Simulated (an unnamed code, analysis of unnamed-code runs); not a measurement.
## Monovacancy in Tl: vacancy formation against experiment

Aim: the vacancy formation of the monovacancy in Tl, to be set beside the measurement. Set-up: PBE, 36-site cell, PBE lattice, 420 eV, k: 3x3x3 Gamma-centred, perfect cell on a coarser mesh. The model is a cell of 36 host atoms with 1 Tl taken out. The formation energy is the energy of the cell with the vacancy less that of the same number of atoms in the perfect cell.

Measured beforehand: Vacancy formation energy: 0.46 eV, by a method that the citing table doesn't name (quoted in “Determination of the parameters of Heine and Abarenkov model potential in hcp crystals”, 2019, Arunoday Ghorai and Amitava Ghorai, 2019 (year inferred), quoting earlier work (1991)). The runs below try to reproduce this.

Main program and level: unnamed code; plane-wave PAW DFT, PBE; relaxation of all atoms of a defect supercell.

## 1. The starting structure

The cell holds 35 atoms: 35 Tl. Its edges and angles: a = 10.866 Å, b = 10.866 Å, c = 11.098 Å, α = 90.0°, β = 90.0°, γ = 120.0°. It derives from Tl (space group P6_3/mmc). Nearest the centre at fractional (0.444, 0.556, 0.625): Tl23 at 3.47 Å, Tl6 at 3.47 Å, Tl8 at 3.47 Å, Tl21 at 3.47 Å, Tl18 at 3.47 Å, Tl19 at 3.47 Å, Tl22 at 3.62 Å, Tl7 at 3.62 Å.

The host's primitive cell comes from a first run (plane-wave PAW DFT, PBE; relaxation of the host's cell and atoms): vectors of 3.622, 3.622 and 5.549 Å. That is 31.52 Å³ an atom, 10.3 % over the diffraction cell's volume. The supercell is built on it.

## 2. Relaxation, charge 0

Every later number rests on the structure around the defect, so the atoms are relaxed at the host's lattice first.

Contents of relax/input.yaml:

```yaml
relax:
  f_tol: 0.02
  max_steps: 80
  escape_saddle: false
crystal:
  lattice:
    - [10.86621128, 0.0, 0.0]
    - [-5.43310564, 9.41041502, 0.0]
    - [0.0, 0.0, 11.09800269]
  atoms:
    - { symbol: Tl, position: [0.111111111, 0.222222222, 0.125] }
    - { symbol: Tl, position: [0.222222222, 0.111111111, 0.375] }
    - { symbol: Tl, position: [0.111111111, 0.222222222, 0.625] }
    - { symbol: Tl, position: [0.222222222, 0.111111111, 0.875] }
    - { symbol: Tl, position: [0.111111111, 0.555555556, 0.125] }
    - { symbol: Tl, position: [0.222222222, 0.444444444, 0.375] }
    - { symbol: Tl, position: [0.111111111, 0.555555556, 0.625] }
    - { symbol: Tl, position: [0.222222222, 0.444444444, 0.875] }
    - { symbol: Tl, position: [0.111111111, 0.888888889, 0.125] }
    - { symbol: Tl, position: [0.222222222, 0.777777778, 0.375] }
    - { symbol: Tl, position: [0.111111111, 0.888888889, 0.625] }
    - { symbol: Tl, position: [0.222222222, 0.777777778, 0.875] }
    - { symbol: Tl, position: [0.444444444, 0.222222222, 0.125] }
    - { symbol: Tl, position: [0.555555556, 0.111111111, 0.375] }
    - { symbol: Tl, position: [0.444444444, 0.222222222, 0.625] }
    - { symbol: Tl, position: [0.555555556, 0.111111111, 0.875] }
    - { symbol: Tl, position: [0.444444444, 0.555555556, 0.125] }
    - { symbol: Tl, position: [0.555555556, 0.444444444, 0.375] }
    - { symbol: Tl, position: [0.555555556, 0.444444444, 0.875] }
    - { symbol: Tl, position: [0.444444444, 0.888888889, 0.125] }
    - { symbol: Tl, position: [0.555555556, 0.777777778, 0.375] }
    - { symbol: Tl, position: [0.444444444, 0.888888889, 0.625] }
    - { symbol: Tl, position: [0.555555556, 0.777777778, 0.875] }
    - { symbol: Tl, position: [0.777777778, 0.222222222, 0.125] }
    - { symbol: Tl, position: [0.888888889, 0.111111111, 0.375] }
    - { symbol: Tl, position: [0.777777778, 0.222222222, 0.625] }
    - { symbol: Tl, position: [0.888888889, 0.111111111, 0.875] }
    - { symbol: Tl, position: [0.777777778, 0.555555556, 0.125] }
    - { symbol: Tl, position: [0.888888889, 0.444444444, 0.375] }
    - { symbol: Tl, position: [0.777777778, 0.555555556, 0.625] }
    - { symbol: Tl, position: [0.888888889, 0.444444444, 0.875] }
    - { symbol: Tl, position: [0.777777778, 0.888888889, 0.125] }
    - { symbol: Tl, position: [0.888888889, 0.777777778, 0.375] }
    - { symbol: Tl, position: [0.777777778, 0.888888889, 0.625] }
    - { symbol: Tl, position: [0.888888889, 0.777777778, 0.875] }
basis:
  ecutwfc: 420
  xc_grid: 2
hamiltonian:
  xc: pbe
kpoints:
  mp_grid: { grid: [3, 3, 3] }
scf:
  occupations: { method: methfessel_paxton, width: 0.1 }
  max_iter: 60
output:
  forces: true
checkpoint:
  write: "../relax.run"
  compress: false
  write_wavefunctions: true
  write_every: 100000
```

Command:

```
$ dft run input.yaml --threads 2 --pin off --max-ram 3768MiB --backend cpu --events-out ev --progress --plain --runs-dir out
```

Numbers of over 12 decimals in the logs are rounded to 6 here.

The program printed:

```text
[... repeated set-up lines and file paths are left out, and long positions are rounded to six places ...]
Engine: dft, x86_64-unknown-linux-gnu
Pseudopotentials: kind: paw
Pseudopotential: Tl, paw, valence charge 13, recommended cutoff 420 eV (normal), Tl.paw
Functional definition: PBE
  parameter kappa = 0.804
  parameter beta = 0.066725
  exchange = pbe_x(kappa = kappa, mu = beta*pi^2/3)
  correlation = pbe_c(beta = beta)
Crystal: 35 atoms, lattice volume = 1134.832 Å³
Basis set: ecut = 420 eV, 22237 PW (Γ), exchange–correlation on 150×150×150 points (8 copies of the dense FFT grid, shifted against one another)
Bands: 273, of which v1, the nominal top of the filled ones, is band 228 counted from 1 (227 counted from 0)
Symmetry: 12 space group operations
Space group: P-6m2 (ITA 187), of the structure as read, at distance tolerance 1.0e-4 Å
k-points: 6 of 27 (time reversal used)
Non-local potential: Tl, projectors of the file, l = 0: 2, l = 1: 2, l = 2: 2, l = 3: 1
PAW form: soft (Blöchl's): semilocal exchange-correlation on the pseudo side does not see the compensation charge
PAW one-centre angular grid: Tl, 590 points (default); XC on 64 Gauss nodes
Initial density: superposition of atomic densities (neutral atoms: chi_scale 0, normalization atom), corrected by the library's trained network
Initial wavefunctions: pseudopotential atomic-orbital guess
Functional: x = pbe(κ = 0.804, μ = 0.219515), c = pbe(β = 0.066725)
SCF iter   1: F=—  HF=-400545.091687 eV  |F-HF|=—  |Δ(HF+E_count)|=         —  Δρ=9.23e-4  dr2=2.31e-2  ethr=1.77e-3  ⟨swp⟩=6.0  Hψ=5816  notcnv=0
preconditioner: auto → LDOS  [metal: Δε(μ)=0.042 eV  Ē_g=12.080 eV  σ=0.100 eV  W_gap=0.32  n_scr=230 (ndim 8)  ℏωp=23.5 eV  f_vac=0.014  D(μ)=8.90/eV (n_scr^D=28)  β→1.0]
SCF iter   2: F=—  HF=-400545.044616 eV  |F-HF|=—  |Δ(HF+E_count)|=   4.71e-2  S|Δr|=    0.00e0  Δρ=4.92e-4  dr2=1.63e-2  ethr=5.08e-6  ⟨swp⟩=2.0  Hψ=3249  notcnv=0
SCF iter   3: F=—  HF=-400545.042764 eV  |F-HF|=—  |Δ(HF+E_count)|=   1.85e-3  S|Δr|=    0.00e0  Δρ=2.13e-4  dr2=4.21e-3  ethr=3.58e-6  ⟨swp⟩=3.0  Hψ=2859  notcnv=0
SCF iter   4: F=—  HF=-400545.042627 eV  |F-HF|=—  |Δ(HF+E_count)|=   1.38e-4  S|Δr|=    0.00e0  Δρ=8.82e-5  dr2=1.93e-4  ethr=9.25e-7  ⟨swp⟩=2.0  Hψ=1672  notcnv=0
SCF iter   5: F=—  HF=-400545.042602 eV  |F-HF|=—  |Δ(HF+E_count)|=   2.44e-5  S|Δr|=    0.00e0  Δρ=2.16e-5  dr2=1.01e-5  ethr=4.24e-8  ⟨swp⟩=2.0  Hψ=2680  notcnv=0
SCF iter   6: F=-400545.042603 eV  HF=-400545.042604 eV  |F-HF|=1.43e-6  |Δ(HF+E_count)|=   2.16e-6  S|Δr|=    0.00e0  Δρ=7.75e-6  dr2=2.31e-6  ethr=2.20e-9  ⟨swp⟩=3.2  Hψ=4397  notcnv=0
SCF 1 converged in 6 iterations: F = -400545.042603 eV  dr2 = 2.31e-6
  greatest PAW one-centre occupation: 0.963 electrons in one spin orbital (limit 2), on the Tl atom at site 5 (counted from 0), in its partial waves of l = 2
relax step   1: F+E_penalty+E_count = -400545.04260297 eV  Δ(F+E_penalty+E_count) = +0.000e0 eV  max|allowed force component| = 1.219e-1 eV/Å  Δτ_max = 0.0000 Å  (6 SCF iters, dr2 threshold 1.00e-5 eV, accepted)
[... the SCF cycles and remarks between the steps are left out from here to the last step ...]
relax step   2: F+E_penalty+E_count = -400545.08427005 eV  Δ(F+E_penalty+E_count) = -4.167e-2 eV  max|allowed force component| = 6.100e-2 eV/Å  Δτ_max = 0.0519 Å  (6 SCF iters, dr2 threshold 9.28e-7 eV, accepted)
SCF iter   1: F=—  HF=-400545.101954 eV  |F-HF|=—  |Δ(HF+E_count)|=         —  Δρ=6.20e-4  dr2=5.81e-3  ethr=1.94e-5  ⟨swp⟩=6.7  Hψ=4035  notcnv=0  defer=189
SCF iter   2: F=—  HF=-400545.101486 eV  |F-HF|=—  |Δ(HF+E_count)|=   4.68e-4  S|Δr|=    0.00e0  Δρ=2.03e-4  dr2=1.66e-3  ethr=1.28e-6  ⟨swp⟩=2.8  Hψ=3127  notcnv=0  defer=188
SCF iter   3: F=—  HF=-400545.101265 eV  |F-HF|=—  |Δ(HF+E_count)|=   2.22e-4  S|Δr|=    0.00e0  Δρ=9.94e-5  dr2=4.99e-4  ethr=3.64e-7  ⟨swp⟩=2.0  Hψ=2809  notcnv=0  defer=188
SCF iter   4: F=—  HF=-400545.101193 eV  |F-HF|=—  |Δ(HF+E_count)|=   7.12e-5  S|Δr|=    0.00e0  Δρ=3.54e-5  dr2=3.36e-5  ethr=1.10e-7  ⟨swp⟩=3.0  Hψ=2976  notcnv=0  defer=188
SCF iter   5: F=—  HF=-400545.101421 eV  |F-HF|=—  |Δ(HF+E_count)|=   2.27e-4  S|Δr|=    0.00e0  Δρ=7.85e-6  dr2=3.32e-6  ethr=7.37e-9  ⟨swp⟩=2.0  Hψ=2750  notcnv=0  defer=188
SCF iter   6: F=—  HF=-400545.101421 eV  |F-HF|=—  |Δ(HF+E_count)|=   3.02e-8  S|Δr|=    0.00e0  Δρ=2.85e-6  dr2=2.12e-7  ethr=7.29e-10  ⟨swp⟩=2.2  Hψ=1893  notcnv=0  defer=188
SCF iter   7: F=-400545.101421 eV  HF=-400545.101421 eV  |F-HF|=1.16e-9  |Δ(HF+E_count)|=   3.40e-8  S|Δr|=    0.00e0  Δρ=8.68e-7  dr2=1.54e-8  ethr=2.20e-11  ⟨swp⟩=4.0  Hψ=4605  notcnv=0
SCF 3 converged in 7 iterations: F = -400545.101421 eV  dr2 = 1.54e-8
relax step   3: F+E_penalty+E_count = -400545.10142063 eV  Δ(F+E_penalty+E_count) = -1.715e-2 eV  max|allowed force component| = 1.325e-2 eV/Å  Δτ_max = 0.0676 Å  (7 SCF iters, accepted)
NSCF: frozen V_eff on 6 k-points
the band table was solved once a step of the walk had ended and its energy, with any forces and stress, was formed, with the checks that follow a solve (5943 applications of the Hamiltonian). They found nothing against the state; [...]
SCF converged after 7 iterations
Stability not checked: this state was not tested for a lower state beside it, because cold or Methfessel-Paxton smearing, or corrected tetrahedra, fill the levels in a way that the test cannot read (fill_not_monotonic; see scf.lower_state_search)
Free energy (F): -400545.101421 eV
Harris-Foulkes:  -400545.101421 eV  (|F-HF|=1.16e-9)
Internal energy: -400545.108846 eV  (E = F + TS)
E sigma→0 (E₀):  -400545.103277 eV
Entropy (-TS):   0.007426 eV (0.212 meV/atom)
Fermi energy:    8.685858 eV
--- Per-component energies (eV) ---
  E_band       = -439.657813
  E_kinetic    = 11651.449193
  E_local      = -33763.797380  (includes V_loc(G=0)·N_el)
  E_nonlocal   = 11099.354763
  E_hartree    = 12533.735933
  E_xc         = -8065.674584
  E_vxc        = -4960.147694  (∫ρ·V_xc dr)
  E_paw        = -355737.552783  (= ΣΔE_a)
  E_vpaw       = -9533.987135  (= ΣTr[D̂ρ^β])
  E_aug_tail   = 0.001172  (compensation charges beyond the density's cutoff)
  E_ewald      = -38262.625161
  E_smearing   = 0.007426  (= −TS)
  E_closure    = -0.000000  (closes the sum)
  Σ components = -400545.101421   (vs F -400545.101421, Δ=0.00e0)
--- Forces (eV/Å), atoms counted from 1 ---
  atom   1  Tl    -0.00231841     0.00041936     0.00000000
  atom   2  Tl     0.00000000     0.00141899    -0.00584952
  atom   3  Tl    -0.00173331    -0.01325158     0.00000000
  atom   4  Tl     0.00000000     0.00141899     0.00584952
  atom   5  Tl    -0.00079603    -0.00221748     0.00000000
  atom   6  Tl    -0.00434757    -0.00251007    -0.00425553
  atom   7  Tl    -0.01234286     0.00512470     0.00000000
  atom   8  Tl    -0.00434757    -0.00251007     0.00425553
  atom   9  Tl    -0.00000000    -0.00000000     0.00000000
  atom  10  Tl     0.00122888    -0.00070950    -0.00584952
  atom  11  Tl    -0.00000000    -0.00000000     0.00000000
  atom  12  Tl     0.00122888    -0.00070950     0.00584952
  atom  13  Tl     0.00231841     0.00041936     0.00000000
  atom  14  Tl    -0.00051892    -0.00029960    -0.00412257
  atom  15  Tl     0.00173331    -0.01325158     0.00000000
  atom  16  Tl    -0.00051892    -0.00029960     0.00412257
  atom  17  Tl    -0.00000000    -0.00000000     0.00000000
  atom  18  Tl     0.00434757    -0.00251007    -0.00425553
  atom  19  Tl     0.00434757    -0.00251007     0.00425553
  atom  20  Tl     0.00152238     0.00179812     0.00000000
  atom  21  Tl     0.00000000     0.00502014    -0.00425553
  atom  22  Tl    -0.01060955     0.00812688     0.00000000
  atom  23  Tl     0.00000000     0.00502014     0.00425553
  atom  24  Tl    -0.00000000    -0.00000000     0.00000000
  atom  25  Tl     0.00051892    -0.00029960    -0.00412257
  atom  26  Tl    -0.00000000    -0.00000000     0.00000000
  atom  27  Tl     0.00051892    -0.00029960     0.00412257
  atom  28  Tl     0.00079603    -0.00221748     0.00000000
  atom  29  Tl     0.00000000     0.00059920    -0.00412257
  atom  30  Tl     0.01234286     0.00512470     0.00000000
  atom  31  Tl     0.00000000     0.00059920     0.00412257
  atom  32  Tl    -0.00152238     0.00179812     0.00000000
  atom  33  Tl    -0.00122888    -0.00070950    -0.00584952
  atom  34  Tl     0.01060955     0.00812688     0.00000000
  atom  35  Tl    -0.00122888    -0.00070950     0.00584952
  max |Σ_I F_I| component: 1.13e-17 eV/Å
--- Band table (eV; the first three rows and the last of 6) ---
  k-point 0: bands = ["-2.9600", "-2.9594", "-2.9594", "-2.9552", [... 265 left out ...] "13.4450", "14.0661", "14.0661", "14.0879"]
  k-point 1: bands = ["-2.9480", "-2.9455", "-2.9455", "-2.9437", [... 265 left out ...] "13.0412", "13.0962", "13.2335", "13.2335"]
  [... further k-points left out ...]
--- Relaxed structure (3 steps of the walk, 3 accepted, 0 SCFs on fresh bases) ---
  F+E_penalty+E_count = -400545.10142063 eV   max|allowed force component| = 1.325e-2 eV/Å
  atoms:
    - { symbol: Tl, position: [0.113075, 0.226694, 0.125] }
    - { symbol: Tl, position: [0.221963, 0.110593, 0.375913] }
    - { symbol: Tl, position: [0.112998, 0.224416, 0.625] }
    - { symbol: Tl, position: [0.221963, 0.110593, 0.874087] }
    - { symbol: Tl, position: [0.113075, 0.553047, 0.125] }
    - { symbol: Tl, position: [0.228630, 0.447648, 0.384287] }
    - { symbol: Tl, position: [0.112998, 0.555249, 0.625] }
    - { symbol: Tl, position: [0.228630, 0.447648, 0.865713] }
    - { symbol: Tl, position: [0.111111, 0.888889, 0.125] }
    - { symbol: Tl, position: [0.221963, 0.778037, 0.375913] }
    - { symbol: Tl, position: [0.111111, 0.888889, 0.625] }
    - { symbol: Tl, position: [0.221963, 0.778037, 0.874087] }
    - { symbol: Tl, position: [0.446953, 0.226694, 0.125] }
    - { symbol: Tl, position: [0.554098, 0.110382, 0.374442] }
    - { symbol: Tl, position: [0.444751, 0.224416, 0.625] }
    - { symbol: Tl, position: [0.554098, 0.110382, 0.875558] }
    - { symbol: Tl, position: [0.444444, 0.555556, 0.125] }
    - { symbol: Tl, position: [0.552352, 0.447648, 0.384287] }
    - { symbol: Tl, position: [0.552352, 0.447648, 0.865713] }
    - { symbol: Tl, position: [0.446953, 0.886925, 0.125] }
    - { symbol: Tl, position: [0.552352, 0.771370, 0.384287] }
    - { symbol: Tl, position: [0.444751, 0.887002, 0.625] }
    - { symbol: Tl, position: [0.552352, 0.771370, 0.865713] }
    - { symbol: Tl, position: [0.777778, 0.222222, 0.125] }
    - { symbol: Tl, position: [0.889618, 0.110382, 0.374442] }
    - { symbol: Tl, position: [0.777778, 0.222222, 0.625] }
    - { symbol: Tl, position: [0.889618, 0.110382, 0.875558] }
    - { symbol: Tl, position: [0.773306, 0.553047, 0.125] }
    - { symbol: Tl, position: [0.889618, 0.445902, 0.374442] }
    - { symbol: Tl, position: [0.775584, 0.555249, 0.625] }
    - { symbol: Tl, position: [0.889618, 0.445902, 0.875558] }
    - { symbol: Tl, position: [0.773306, 0.886925, 0.125] }
    - { symbol: Tl, position: [0.889407, 0.778037, 0.375913] }
    - { symbol: Tl, position: [0.775584, 0.887002, 0.625] }
    - { symbol: Tl, position: [0.889407, 0.778037, 0.874087] }
```

The job ended after 80 s (2 threads of AMD EPYC 9R45, shared host; peak memory 3 GiB; 2.5 min of CPU time).

The steps of the relaxation:

```csv
step,energy less that of the first step (eV),largest force component (eV/Å)
1,0.0000,0.1219
2,-0.0417,0.0610
3,-0.0588,0.0133
```

The run keeps the 12 symmetry operations that it works with, so distortions that break them were not tested.

The atoms that moved most (Å):

```csv
atom,dx,dy,dz,length
Tl19,-0.052,0.030,-0.103,0.119
Tl18,-0.052,0.030,0.103,0.119
Tl23,0.000,-0.060,-0.103,0.119
Tl8,0.052,0.030,-0.103,0.119
Tl21,0.000,-0.060,0.103,0.119
Tl6,0.052,0.030,0.103,0.119
Tl20,0.038,-0.018,0.000,0.042
Tl5,0.035,-0.024,0.000,0.042
```

Final coordinates:

```xyz
35
Lattice="10.8662 0.0000 0.0000 -5.4331 9.4104 0.0000 0.0000 0.0000 11.0980" Properties=species:S:1:pos:R:3 pbc="T T T"
Tl   -0.0030    2.1333    1.3873
Tl    1.8110    1.0407    4.1719
Tl    0.0086    2.1118    6.9363
Tl    1.8110    1.0407    9.7006
Tl   -1.7761    5.2044    1.3873
Tl    0.0522    4.2126    4.2648
Tl   -1.7889    5.2251    6.9363
Tl    0.0522    4.2126    9.6077
Tl   -3.6221    8.3648    1.3873
Tl   -1.8153    7.3217    4.1719
Tl   -3.6221    8.3648    6.9363
Tl   -1.8153    7.3217    9.7006
Tl    3.6250    2.1333    1.3873
Tl    5.4212    1.0387    4.1556
Tl    3.6135    2.1118    6.9363
Tl    5.4212    1.0387    9.7169
Tl    1.8110    5.2280    1.3873
Tl    3.5699    4.2126    4.2648
Tl    3.5699    4.2126    9.6077
Tl    0.0379    8.3463    1.3873
Tl    1.8110    7.2589    4.2648
Tl    0.0136    8.3471    6.9363
Tl    1.8110    7.2589    9.6077
Tl    7.2441    2.0912    1.3873
Tl    9.0671    1.0387    4.1556
Tl    7.2441    2.0912    6.9363
Tl    9.0671    1.0387    9.7169
Tl    5.3981    5.2044    1.3873
Tl    7.2441    4.1961    4.1556
Tl    5.4109    5.2251    6.9363
Tl    7.2441    4.1961    9.7169
Tl    3.5841    8.3463    1.3873
Tl    5.4373    7.3217    4.1719
Tl    3.6085    8.3471    6.9363
Tl    5.4373    7.3217    9.7006
```

The atoms nearest to the centre after the run:

```csv
atom,distance (Å)
Tl23,3.356
Tl21,3.356
Tl8,3.356
Tl6,3.356
Tl19,3.356
Tl18,3.356
Tl7,3.600
Tl22,3.600
Tl3,3.600
Tl34,3.600
Tl15,3.600
Tl30,3.600
```

This step gave:

| Item | Value |
| --- | --- |
| free energy | -400545.1014 eV |
| smearing term TS | -0.007426 eV |

## 3. Defect-free supercell

The perfect cell gives the energy of an atom in the crystal.

This step: plane-wave PAW DFT, PBE; single point of the defect-free supercell.

System of this step: It takes space group P6_3/mmc (No. 194, hexagonal). The conventional cell has a = 3.622 Å, b = 3.622 Å, c = 5.549 Å, α = 90.00°, β = 90.00°, γ = 120.00°. Tl has 12 Tl at 3.47 to 3.62 Å nearest.

Contents of host/input.yaml:

```yaml
crystal:
  lattice:
    - [10.8662112848, 0.0, 0.0]
    - [-5.4331056424, 9.4104150155, 0.0]
    - [0.0, 0.0, 11.0980026854]
  atoms:
    - { symbol: Tl, position: [0.1111111111, 0.2222222222, 0.125] }
    - { symbol: Tl, position: [0.2222222222, 0.1111111111, 0.375] }
    - { symbol: Tl, position: [0.1111111111, 0.2222222222, 0.625] }
    - { symbol: Tl, position: [0.2222222222, 0.1111111111, 0.875] }
    - { symbol: Tl, position: [0.1111111111, 0.5555555556, 0.125] }
    - { symbol: Tl, position: [0.2222222222, 0.4444444444, 0.375] }
    - { symbol: Tl, position: [0.1111111111, 0.5555555556, 0.625] }
    - { symbol: Tl, position: [0.2222222222, 0.4444444444, 0.875] }
[... 22 atom lines left out ...]
    - { symbol: Tl, position: [0.7777777778, 0.5555555556, 0.625] }
    - { symbol: Tl, position: [0.8888888889, 0.4444444444, 0.875] }
    - { symbol: Tl, position: [0.7777777778, 0.8888888889, 0.125] }
    - { symbol: Tl, position: [0.8888888889, 0.7777777778, 0.375] }
    - { symbol: Tl, position: [0.7777777778, 0.8888888889, 0.625] }
    - { symbol: Tl, position: [0.8888888889, 0.7777777778, 0.875] }
basis:
  ecutwfc: 420
  xc_grid: 2
hamiltonian:
  xc: pbe
kpoints:
  mp_grid: { grid: [1, 1, 1] }
scf:
  occupations: { method: methfessel_paxton, width: 0.1 }
  max_iter: 60
output:
  forces: true
```

The program printed:

```text
[...]
Crystal: 36 atoms, lattice volume = 1134.832 Å³
Basis set: ecut = 420 eV, 22237 PW (Γ), exchange–correlation on 150×150×150 points (8 copies of the dense FFT grid, shifted against one another)
Bands: 270, of which v1, the nominal top of the filled ones, is band 234 counted from 1 (233 counted from 0)
Symmetry: 432 space group operations
[...]
k-points: 1
[...]
SCF iter   1: F=—  HF=-411976.587365 eV  |F-HF|=—  |Δ(HF+E_count)|=         —  Δρ=5.89e-3  dr2=6.10e-1  ethr=1.77e-3  ⟨swp⟩=6.0  Hψ=1036  notcnv=0
[...]
SCF iter   7: F=-411976.399207 eV  HF=-411976.399207 eV  |F-HF|=1.54e-8  |Δ(HF+E_count)|=   4.38e-7  S|Δr|=    0.00e0  Δρ=1.36e-6  dr2=2.40e-8  ethr=2.14e-10  ⟨swp⟩=3.0  Hψ=744  notcnv=0
SCF 1 converged in 7 iterations: F = -411976.399207 eV  dr2 = 2.40e-8
[...]
SCF converged after 7 iterations
[...]
Free energy (F): -411976.399207 eV
[...]
Internal energy: -411976.348812 eV  (E = F + TS)
E sigma→0 (E₀):  -411976.386608 eV
Entropy (-TS):   -0.050395 eV (-1.400 meV/atom)
Fermi energy:    9.011732 eV
Step filling:    the computed levels leave a gap of 0.0000 eV = 0.0 smearing widths at the electron count; against every level under it full and every level over it empty, smearing changes F+E_penalty+E_count by -51.772 meV and its σ→0 estimate by -39.173 meV
[...]
```

Wall time 2.5 s (2 threads); peak memory 1.2 GiB.

The run converged, but on settings that a careful run would not use, so its numbers are not the defect's.

## 4. Outcome

This set-up is not sound: the perfect cell was sampled on a coarser mesh than the defect cell. For the record: Vacancy formation energy: computed -12.51 eV, measured 0.46 eV; 12.97 eV below the measurement.

[Logs are printed without paths, hosts, clocks, repeated set-up lines and the standing remarks that a program may print on its own settings, such as how far it seeks lower states.]

[Hosts, paths, dates, database ids (printed as entryN), source tags and the programs' standing remarks are cut or masked in the printed files.]

[For some hosts the program warned that the k-mesh of the response run may be too coarse for force constants and the static dielectric constant; such warnings are not shown here.]
